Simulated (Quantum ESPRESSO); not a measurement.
# Sn K-edge XANES of Ca3SnO (Pm-3m)

Aim: the near-edge shape at the Sn K edge of Ca3SnO (Pm-3m), and what the core hole does to it.

Program: Quantum ESPRESSO 7.5. Level of theory: X-ray absorption near-edge structure, plane-wave PAW LDA, one-electron final states by a Lanczos continued fraction. Results are calculated unless marked as measured.

Most raw output is cut from this account.

## (1) Starting point

Symmetry: Pm-3m, No. 221, cubic system. The conventional cell has a = 4.834 Å, b = 4.834 Å, c = 4.834 Å, α = 90.00°, β = 90.00°, γ = 90.00°. Nearest to Sn lie 12 Ca at 3.42 Å. Ca has 2 O at 2.42 Å nearest. Nearest to O lie 6 Ca at 2.42 Å. Farther neighbours and most contacts between anions are not listed.

## (2) Ground state of the crystal

A plain self-consistent run shows whether there is a gap, which decides the set-up of the core-hole run.

The PAW data sets are made with ld1.x, with reconstruction data.

scf.in

```
&control
   calculation='scf', prefix='x', pseudo_dir='../pp', outdir='tmp', tprnfor=.true.
/
&system
   ibrav=0, nat=5, ntyp=3, nbnd=31
   ecutwfc=47, ecutrho=360
   occupations='smearing', smearing='mv', degauss=0.015
/
&electrons
   conv_thr=5.0e-08, electron_maxstep=120
   mixing_beta=0.5
/
ATOMIC_SPECIES
Sn3 1.0 Sn.lda-dn-kjpaw.UPF
Ca 1.0 Ca.lda-spn-kjpaw.UPF
O 1.0 O.lda-n-kjpaw.UPF
CELL_PARAMETERS angstrom
  4.83400000 0.00000000 0.00000000
  0.00000000 4.83400000 0.00000000
  0.00000000 0.00000000 4.83400000
ATOMIC_POSITIONS crystal
Sn3  0.00000000 0.00000000 0.00000000
Ca   0.50000000 0.50000000 0.00000000
Ca   0.50000000 0.00000000 0.50000000
Ca   0.00000000 0.50000000 0.50000000
O    0.50000000 0.50000000 0.50000000
K_POINTS automatic
6 6 6 0 0 0
```

Command:

```sh
> OMP_NUM_THREADS=1 mpirun --oversubscribe --bind-to none -np 4 pw.x -nk 4 -in scf.in > scf.out
```

The job ended after 20 s (4 MPI ranks of Arm Neoverse V2, shared host; peak memory 0.18 GiB).

Absorbing atoms carry a label of their own (element plus a letter or digit), as the spectrum program needs them as separate species.

The mesh shows no gap, so the system is treated as a metal and the core electron is put at the Fermi level (neutral cell).

## (3) Spectrum without a core hole, Sn atom 1

Without a hole the spectrum is the empty density of states of the right symmetry on the absorber, weighted by matrix elements. It needs only the small cell and serves as the baseline.

The absorber has 12 Ca at 3.42 Å (cuboctahedral, site symmetry m-3m).

xspectra.in

```
&input_xspectra
   calculation='xanes_dipole', edge='K'
   prefix='x', outdir='tmp', xiabs=1, xe0=9.1144
   xonly_plot=.false., x_save_file='xanes.sav'
   xniter=3000, xcheck_conv=20, xerror=0.005
   xcoordcrys=.false., xepsilon(1)=1, xepsilon(2)=0, xepsilon(3)=0
/
&plot
   xnepoint=501, xemin=-10, xemax=70, terminator=.true., cut_occ_states=.true.
   xgamma=0.4
/
&pseudos
   filecore='../Sn.wfc'
/
&cut_occ
   cut_desmooth=0.1, cut_stepl=0.05, cut_stepu=0.05, cut_ierror=1e-5
/
5 5 5 0 0 0
```

Command:

```sh
> OMP_NUM_THREADS=1 mpirun --oversubscribe --bind-to none -np 4 xspectra.x -nk 4 -in xspectra.in > xspectra.out
```

Run time: 51 s. Hardware: 4 MPI ranks; peak memory 0.14 GiB; 3.4 min of CPU time.

The core hole lives too briefly for so narrow a line (tabulated full width 8.5 eV). The run keeps xgamma small, and the tables are broadened afterwards: Lorentzian half width 4.25 eV (not a setting of the program: the run's 0.4 eV curve was folded afterwards with a further Lorentzian).

The Sn K spectrum, Sn atom 1, no core hole (energy from the energy zero of the input (xe0, at the border of filled and empty states); intensity scaled to a mean of 1 over the first 20 eV; folded afterwards to Lorentzian half width 4.25 eV; the points at xe0, where the cut of filled states can leave a spike, are interpolated):

```
E (eV)  intensity
  -2.0       0.32
  -1.5       0.35
  -1.0       0.38
  -0.5       0.41
   0.0       0.45
   0.5       0.49
   1.0       0.54
   1.5       0.59
   2.0       0.64
   2.5       0.69
   3.0       0.75
   3.5       0.81
   4.0       0.87
   4.5       0.93
   5.0       0.99
   5.5       1.05
   6.0       1.10
   6.5       1.14
   7.0       1.17
   7.5       1.19
   8.0       1.20
   8.5       1.20
   9.0       1.19
   9.5       1.17
  10.0       1.14
  10.5       1.11
  11.0       1.08
  11.5       1.05
  12.0       1.03
  12.5       1.01
  13.0       1.00
  13.5       0.99
  14.0       0.98
  14.5       0.99
  15.0       1.00
  15.5       1.01
  16.0       1.03
  16.5       1.05
  17.0       1.08
  17.5       1.11
  18.0       1.14
  18.5       1.18
  19.0       1.21
  19.5       1.25
  20.0       1.28
  20.5       1.31
  21.0       1.32
  21.5       1.34
  22.0       1.34
  22.5       1.33
  23.0       1.32
  23.5       1.31
  24.0       1.29
  24.5       1.27
  25.0       1.25
  25.5       1.23
  26.0       1.20
  26.5       1.18
  27.0       1.16
  27.5       1.13
  28.0       1.11
  28.5       1.09
  29.0       1.08
  29.5       1.07
  30.0       1.06
  30.5       1.05
  31.0       1.05
  31.5       1.06
  32.0       1.06
```

Main maxima below 30 eV (height): 8.2 eV (1.20) and 21.8 eV (1.34). A K edge sees empty p states on the absorber.

## (4) Supercell without a hole, the energy reference

The photon energy needs a difference of total energies, so the cell and mesh of the coming hole run are first run without a hole.

scf.in

```
&control
   calculation='scf', prefix='x', pseudo_dir='../pp', outdir='tmp', tprnfor=.true.
/
&system
   ibrav=0, nat=10, ntyp=3, nbnd=62
   ecutwfc=47, ecutrho=360
   occupations='smearing', smearing='mv', degauss=0.015
/
&electrons
   conv_thr=1.0e-07, electron_maxstep=120
   mixing_beta=0.5
/
ATOMIC_SPECIES
Sn 1.0 Sn.lda-dn-kjpaw.UPF
Ca 1.0 Ca.lda-spn-kjpaw.UPF
O 1.0 O.lda-n-kjpaw.UPF
CELL_PARAMETERS angstrom
  4.83400000 0.00000000 4.83400000
  0.00000000 4.83400000 4.83400000
  0.00000000 -4.83400000 4.83400000
ATOMIC_POSITIONS crystal
Sn   0.00000000 0.00000000 0.00000000
Sn   0.00000000 0.50000000 0.50000000
Ca   0.50000000 0.00000000 0.50000000
Ca   0.50000000 0.50000000 0.00000000
Ca   0.50000000 0.00000000 0.00000000
Ca   0.50000000 0.50000000 0.50000000
Ca   0.00000000 0.50000000 0.00000000
Ca   0.00000000 0.00000000 0.50000000
O    0.50000000 0.25000000 0.75000000
O    0.50000000 0.75000000 0.25000000
K_POINTS automatic
5 5 5 0 0 0
```

Command:

```sh
> OMP_NUM_THREADS=1 mpirun --oversubscribe --bind-to none -np 4 pw.x -nk 4 -in scf.in > scf.out
```

Wall time 72 s (4 MPI ranks); peak memory 0.34 GiB.

Reference energy: -450805.109 eV with the cores included.

## (5) The atom with a core hole

The frozen core must hold the hole, so the absorber gets a data set of its own.

Sn.lda-dn-kjpaw-1sch.ld1.in

```
&input
   title='Sn', zed=50., rel=1, iswitch=3, dft='PZ',
   config='1s1 2s2 2p6 3s2 3p6 3d10 4s2 4p6 5s2 5p3 4d10'
/
&inputp
   file_pseudopw='Sn.lda-dn-kjpaw-1sch.UPF', author='',
   lpaw=.true.,
   pseudotype=3,
   lloc=-1,
   rcloc=1.9,
   which_augfun='PSQ',
   rmatch_augfun_nc=.true.,
   nlcc=.true.,
   new_core_ps=.true.,
   rcore=1.2,
   tm=.true.,
   zval=15,
   lgipaw_reconstruction=.true., use_paw_as_gipaw=.true.
/
6
5S  1  0  2.00  0.00  1.80  2.00  0.0
5S  1  0  0.00  3.00  1.80  2.00  0.0
5P  2  1  3.00  0.00  2.00  2.30  0.0
5P  2  1  0.00  6.00  2.00  2.30  0.0
4D  3  2  10.00  0.00  1.30  1.60  0.0
4D  3  2  0.00  4.50  1.30  1.60  0.0
```

Command:

```sh
> ld1.x < Sn.lda-dn-kjpaw-1sch.ld1.in > Sn.lda-dn-kjpaw-1sch.ld1.out
```

Elapsed: 0.8 s, on 1 MPI rank; peak memory 0.13 GiB.

Removing the core electron and adding it to the valence shell costs the free atom 29290.9 eV.

## (6) Supercell with XCH, Sn atom 1

The holes are 6.8 Å apart. The excited electron is kept in the cell, where it fills the lowest empty states and screens the hole.

Edit scf.in of step 4 so:

```diff
@@ -4,3 +4,3 @@
 &system
-   ibrav=0, nat=10, ntyp=3, nbnd=62
+   ibrav=0, nat=10, ntyp=4, nbnd=63
    ecutwfc=47, ecutrho=360
@@ -13,2 +13,3 @@
 ATOMIC_SPECIES
+Sn0 1.0 Sn.lda-dn-kjpaw-1sch.UPF
 Sn 1.0 Sn.lda-dn-kjpaw.UPF
@@ -21,3 +22,3 @@
 ATOMIC_POSITIONS crystal
-Sn   0.00000000 0.00000000 0.00000000
+Sn0  0.00000000 0.00000000 0.00000000
 Sn   0.00000000 0.50000000 0.50000000
```

Command:

```sh
> OMP_NUM_THREADS=1 mpirun --oversubscribe --bind-to none -np 4 pw.x -nk 4 -in scf.in > scf.out
```

Wall time 72 s (4 MPI ranks); peak memory 0.35 GiB; 4.8 min of CPU time.

Energy with the hole: -421514.682 eV, cores included.

## (7) Spectrum with XCH, Sn atom 1

The Lanczos recursion gives the spectrum without computing empty bands; each polarisation needs a run of its own on the full k mesh. xe0 is set between filled and empty states, and states below it are cut, here at the Fermi level, which holds the excited electron. The file of filecore holds the core orbital, taken from the hole-free data set.

Edit xspectra.in of step 3 so:

```diff
@@ -2,3 +2,3 @@
    calculation='xanes_dipole', edge='K'
-   prefix='x', outdir='tmp', xiabs=1, xe0=9.1144
+   prefix='x', outdir='tmp', xiabs=1, xe0=10.0061
    xonly_plot=.false., x_save_file='xanes.sav'
```

Command:

```sh
> OMP_NUM_THREADS=1 mpirun --oversubscribe --bind-to none -np 4 xspectra.x -nk 4 -in xspectra.in > xspectra.out
```

The job ended after 3.3 min (4 MPI ranks; peak memory 0.24 GiB; 13 min of CPU time).

The Sn K spectrum, Sn atom 1, excited-electron core hole (neutral cell) (energy from the energy zero of the input (xe0, at the border of filled and empty states); intensity scaled to a mean of 1 over the first 20 eV; folded afterwards to Lorentzian half width 4.25 eV; the points at xe0, where the cut of filled states can leave a spike, are interpolated):

```
E (eV)  intensity
 -2.00       0.39
 -1.25       0.45
 -0.50       0.52
  0.25       0.60
  1.00       0.68
  1.75       0.78
  2.50       0.87
  3.25       0.96
  4.00       1.04
  4.75       1.09
  5.50       1.12
  6.25       1.13
  7.00       1.12
  7.75       1.09
  8.50       1.05
  9.25       1.00
 10.00       0.96
 10.75       0.93
 11.50       0.91
 12.25       0.91
 13.00       0.91
 13.75       0.93
 14.50       0.96
 15.25       1.00
 16.00       1.04
 16.75       1.09
 17.50       1.14
 18.25       1.19
 19.00       1.22
 19.75       1.24
 20.50       1.24
 21.25       1.22
 22.00       1.20
 22.75       1.17
 23.50       1.14
 24.25       1.10
 25.00       1.07
 25.75       1.04
 26.50       1.02
 27.25       1.00
 28.00       0.98
 28.75       0.98
 29.50       0.98
 30.25       0.99
 31.00       1.00
 31.75       1.03
```

Main maxima below 30 eV (height): 6.2 eV (1.13) and 20.1 eV (1.24). 

## (8) With and without the hole

Both curves are counted from their own zero, so only the shift of weight within the empty states shows.

```
E (eV)  no hole   XCH
  -2.0     0.32  0.39
  -1.0     0.38  0.47
   0.0     0.45  0.57
   1.0     0.54  0.68
   2.0     0.64  0.81
   3.0     0.75  0.93
   4.0     0.87  1.04
   5.0     0.99  1.11
   6.0     1.10  1.13
   7.0     1.17  1.12
   8.0     1.20  1.08
   9.0     1.19  1.02
  10.0     1.14  0.96
  11.0     1.08  0.92
  12.0     1.03  0.91
  13.0     1.00  0.91
  14.0     0.98  0.94
  15.0     1.00  0.98
  16.0     1.03  1.04
  17.0     1.08  1.11
  18.0     1.14  1.17
  19.0     1.21  1.22
  20.0     1.28  1.24
  21.0     1.32  1.23
  22.0     1.34  1.20
  23.0     1.32  1.16
  24.0     1.29  1.11
  25.0     1.25  1.07
  26.0     1.20  1.03
  27.0     1.16  1.00
  28.0     1.11  0.98
  29.0     1.08  0.98
  30.0     1.06  0.98
  31.0     1.05  1.00
  32.0     1.06  1.04
```

With each curve scaled to its own mean, the area from −2 to 6 eV with the hole is 6.4 against 5.3, and the centre of weight from −1 to 20 eV moves by -0.3 eV: the hole pulls the absorber's empty states down.

## (9) Runs not followed above

These runs aren't followed: redraws of a spectrum that repeat one shown, runs with a planted fault or a state judged unsound, or a program's part that gave no sound spectrum.

| program | step | status | elapsed |
| --- | --- | --- | --- |
| Quantum ESPRESSO | no core hole, redrawn | converged | 2.2 s |
| Quantum ESPRESSO | spectrum with XCH, redrawn | converged | 2.4 s |

## (10) Summary of results

| Quantity | Value |
| --- | --- |
| absorber and edge | Sn K, atom 1 of the ground-state input (counted from 1) |
| surroundings | 12 Ca at 3.42 Å (cuboctahedral, site symmetry m-3m) |
| highest intensity below 24 eV | 20.1 eV above the zero, height 1.24 |

The Sn K edge of atom 1, with 12 Ca at 3.42 Å (cuboctahedral, site symmetry m-3m), has its highest intensity of the first 24 eV at 20.1 eV above the zero, 1.2 times the mean level of the first 20 eV (Lorentzian half width 4.25 eV (not a setting of the program: the run's 0.4 eV curve was folded afterwards with a further Lorentzian)). With each curve scaled to its own mean, the area from −2 to 6 eV with the hole is 6.4 against 5.3, and the centre of weight from −1 to 20 eV moves by -0.3 eV: the hole pulls the absorber's empty states down. The unit cell's mesh shows no gap over 0.35 eV. That is right for a metallic compound; for a small-gap or correlated insulator it would be the fault of the functional or of the assumed magnetic order, and the hole would be screened too well. Lifetime broadening is put in by hand, and intensities beyond about 20 eV depend on it and on the partial waves. The structure is a published determination, not relaxed.

[Logs are printed without paths, hosts, clocks, repeated set-up lines and the standing remarks that a program may print on its own settings, such as how far it seeks lower states.]

[Hosts, paths, dates, database ids (printed as entryN), source tags and the programs' standing remarks are cut or masked in the printed files.]

[Lists of maxima count a maximum above −3 eV only where it reaches 4 % of the highest in the window and stands out from its surroundings by 2 % of it (1.5 % where it reaches 55 %); shoulders and weaker maxima are passed over, and of the rest the first, up to two pre-edge ones and the few strongest are named.]
